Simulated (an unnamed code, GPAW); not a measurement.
# ZnCl2 (model structure): what the settings do to the optical spectrum, part 2 of 2

How far do the settings move the optical read-outs of ZnCl2 (model structure)? The structure is a model built here, which may or may not match a known phase. The cell is first relaxed with the unnamed code.

GPAW 26.7.0; DFT, LDA, plane-wave PAW (GPAW data sets), scalar-relativistic, RPA, optical limit.

So far. Step 6 (Broadening, 0.3 eV): The static polarisability stays at 1.26 Å and the strongest peak goes from 7.41 to 7.45 eV. Step 7 (Fewer bands): The static polarisability goes from 1.26 to 1.22 Å.

**9. Tetrahedron sum**

Another way to do the sum over the zone.

df.py

```python
from gpaw.response.df import DielectricFunction

df = DielectricFunction('full.gpw', frequencies={'type': 'nonlinear', 'domega0': 0.03, 'omega2': 8},
                        ecut=80,
                        eta=0.15,
                        nbands=48,
                        truncation='2D',
                        integrationmode='tetrahedron integration',
                        txt='df.txt')
for direction in ['x']:
    df.get_polarizability(xc='RPA', direction=direction, filename=f'df_{direction}.csv')
```

The run is started by

```console
$ OMP_NUM_THREADS=1 python df.py
```

Numbers of over 12 decimals in the logs are rounded to 6 here.

The log of the run:

```text
Using integrator: TetrahedronIntegrator
NonLinearFrequencyDescriptor(from 0.000 to 38.846 eV, 431 points)
Nonperiodic BCs:  [False False  True]
Using integrator: TetrahedronIntegrator
NonLinearFrequencyDescriptor(from 0.000 to 38.846 eV, 431 points)
Nonperiodic BCs:  [False False  True]

Calculating chi0 body with:
    Ground state adapter containing:
    Number of spins: 1
    Number of kpoints: 576
    Number of irreducible kpoints: 61
    Number of completely occupied states: 13
    Number of partially occupied states: 13

    Linear response parametrization:
[...]
61 groups of equivalent kpoints. 89.409722% reduction.

Calculating chi0 optical extensions with:
    Ground state adapter containing:
    Number of spins: 1
    Number of kpoints: 576
    Number of irreducible kpoints: 61
    Number of completely occupied states: 13
    Number of partially occupied states: 13

    Linear response parametrization:
    Number of frequency points: 431
    Planewave cutoff: 80.0
    Number of bands: 48
    Number of planewaves: 345
    Broadening (eta): 0.15
Integrating chi0 head and wings.

Symmetries of q_c:
    Direct symmetries (Uq -> q): 6
    Indirect symmetries (TUq -> q): 6
In total 12 allowed symmetries.

61 groups of equivalent kpoints. 89.409722% reduction.
```

Read-outs, printed or worked out from the files:

- static polarisability along x: 1.291 Å
- strongest absorbance peak: 7.440 eV
- peak absorbance: 15.58 %

The tetrahedron sum gives smoother curves; where it departs from the point sum, at least one of the two isn't converged on this mesh.

The absorbance of the free sheet has structure finer than the step of the table below, so its rows give means over 0.5 eV, whole bins alone (the curve runs from 0 to 15.0 eV). Peaks (eV: height): base run 7.38: 14.7, 10.59: 11.1; tetrahedron sum 7.44: 15.6, 10.59: 11.2.

The runs together. The absorbance of the free sheet by photon energy; means over each step:

| photon energy (eV) | base run (%) | tetrahedron sum (%) |
| --- | --- | --- |
| 0.5 | 9.7e-4 | 9.9e-4 |
| 1.0 | 0.00377 | 0.00385 |
| 1.5 | 0.00882 | 0.00901 |
| 2.0 | 0.0168 | 0.0172 |
| 2.5 | 0.0291 | 0.0297 |
| 3.0 | 0.0481 | 0.0490 |
| 3.5 | 0.0793 | 0.0806 |
| 4.0 | 0.137 | 0.138 |
| 4.5 | 0.290 | 0.289 |
| 5.0 | 1.08 | 1.02 |
| 5.5 | 2.74 | 2.85 |
| 6.0 | 3.90 | 3.93 |
| 6.5 | 8.08 | 8.08 |
| 7.0 | 10.9 | 11.2 |
| 7.5 | 13.8 | 14.4 |
| 8.0 | 10.8 | 11.4 |
| 8.5 | 9.51 | 9.74 |
| 9.0 | 9.32 | 9.50 |
| 9.5 | 8.90 | 8.86 |
| 10.0 | 8.09 | 8.18 |
| 10.5 | 10.4 | 10.5 |
| 11.0 | 9.04 | 8.89 |
| 11.5 | 9.16 | 8.95 |
| 12.0 | 8.18 | 8.18 |
| 12.5 | 8.04 | 8.25 |
| 13.0 | 7.41 | 7.66 |
| 13.5 | 7.33 | 7.35 |
| 14.0 | 6.51 | 6.65 |
| 14.5 | 5.85 | 5.93 |

The static polarisability goes from 1.26 to 1.29 Å and the strongest peak goes from 7.41 to 7.44 eV.

**10. Local-field cutoff, 130 eV**

The size of the dielectric matrix is changed.

df.py

```python
from gpaw.response.df import DielectricFunction

df = DielectricFunction('full.gpw', frequencies={'type': 'nonlinear', 'domega0': 0.03, 'omega2': 8},
                        ecut=130,
                        eta=0.15,
                        nbands=48,
                        truncation='2D',
                        txt='df.txt')
for direction in ['z']:
    df.get_polarizability(xc='RPA', direction=direction, filename=f'df_{direction}.csv')
```

The run is started by

```console
$ OMP_NUM_THREADS=1 python df.py
```

The log of the run:

```text
Using integrator: PointIntegrator
NonLinearFrequencyDescriptor(from 0.000 to 38.846 eV, 431 points)
Nonperiodic BCs:  [False False  True]
Using integrator: PointIntegrator
NonLinearFrequencyDescriptor(from 0.000 to 38.846 eV, 431 points)
Nonperiodic BCs:  [False False  True]

Calculating chi0 body with:
    Ground state adapter containing:
    Number of spins: 1
    Number of kpoints: 576
    Number of irreducible kpoints: 61
    Number of completely occupied states: 13
    Number of partially occupied states: 13

    Linear response parametrization:
    q_c: [0.0, 0.0, 0.0]
[...]
Calculating chi0 optical extensions with:
    Ground state adapter containing:
    Number of spins: 1
    Number of kpoints: 576
    Number of irreducible kpoints: 61
    Number of completely occupied states: 13
    Number of partially occupied states: 13

    Linear response parametrization:
    Number of frequency points: 431
    Planewave cutoff: 130.0
    Number of bands: 48
    Number of planewaves: 677
    Broadening (eta): 0.15
Integrating chi0 head and wings.

Symmetries of q_c:
    Direct symmetries (Uq -> q): 6
    Indirect symmetries (TUq -> q): 6
In total 12 allowed symmetries.

61 groups of equivalent kpoints. 89.409722% reduction.

Integral kind: spectral function wings
```

The Im polarisability per area has structure finer than the step of the table below, so its rows give means over 0.5 eV, whole bins alone (the curve runs from 0 to 15.0 eV). Peaks (eV: height): base run 9.68: 0.135, 11.87: 0.175; local-field cutoff, 130 eV 9.68: 0.135, 11.87: 0.176.

The runs together. The Im polarisability per area by photon energy; means over each step:

| photon energy (eV) | base run (Å) | local-field cutoff, 130 eV (Å) |
| --- | --- | --- |
| 0.5 | 1.5e-4 | 1.5e-4 |
| 1.0 | 3.1e-4 | 3.1e-4 |
| 1.5 | 4.8e-4 | 4.8e-4 |
| 2.0 | 6.5e-4 | 6.5e-4 |
| 2.5 | 8.4e-4 | 8.4e-4 |
| 3.0 | 0.00106 | 0.00106 |
| 3.5 | 0.00132 | 0.00132 |
| 4.0 | 0.00164 | 0.00164 |
| 4.5 | 0.00209 | 0.00208 |
| 5.0 | 0.00290 | 0.00287 |
| 5.5 | 0.00599 | 0.00587 |
| 6.0 | 0.0164 | 0.0159 |
| 6.5 | 0.0220 | 0.0218 |
| 7.0 | 0.0218 | 0.0217 |
| 7.5 | 0.0224 | 0.0221 |
| 8.0 | 0.0559 | 0.0550 |
| 8.5 | 0.0780 | 0.0778 |
| 9.0 | 0.0824 | 0.0819 |
| 9.5 | 0.115 | 0.114 |
| 10.0 | 0.109 | 0.108 |
| 10.5 | 0.110 | 0.109 |
| 11.0 | 0.140 | 0.139 |
| 11.5 | 0.170 | 0.170 |
| 12.0 | 0.166 | 0.166 |
| 12.5 | 0.133 | 0.134 |
| 13.0 | 0.123 | 0.123 |
| 13.5 | 0.142 | 0.143 |
| 14.0 | 0.173 | 0.174 |
| 14.5 | 0.203 | 0.204 |

**11. Result**

Missteps, static runs and runs along another axis are left out of this table.

The series side by side:

| no. | run | static polarisability along x (Å) |
| --- | --- | --- |
| 1 | dielectric function, RPA | 1.264 |
| 2 | broadening, 0.3 eV | 1.263 |
| 3 | fewer bands | 1.217 |
| 4 | tetrahedron sum | 1.291 |

**12. Summary of results**

```
static polarisability along x : 1.26 Å
strongest absorbance peak     : 7.41 eV
peak absorbance               : 14.8 %
```

In words: The static polarisability, missteps apart, moves most in “fewer bands” (-4 %) and “tetrahedron sum” (+2 %). It changes by under 1 % in “broadening, 0.3 eV”. In the base run the highest peak of the absorbance is 14.8 % of normally incident light, at 7.41 eV (E ∥ x, up to 15 eV). Across the runs of step 11 the static polarisability along x runs from 1.22 Å (fewer bands) to 1.29 Å (tetrahedron sum). Excitons and phonon-assisted transitions are missing; LDA gaps are as a rule too small, which pulls the onset down and the polarisability up. The sum runs over mesh points, so small or evenly spaced maxima can still be ripples of the mesh. GPAW gives the polarisability directly, with the Coulomb interaction cut off across the sheet. In this version of GPAW the matrix elements of the optical limit are incomplete, which can lower ε − 1 by up to a tenth where first-row anions or d states rule, and shift it by more in d metals.

[Machine, clock and banner lines and Python warnings are left out of the logs.]

[Logs are printed without paths, hosts, clocks, repeated set-up lines and the standing remarks that a program may print on its own settings, such as how far it seeks lower states.]

[Hosts, paths, dates, database ids (printed as entryN), source tags and the programs' standing remarks are cut or masked in the printed files.]
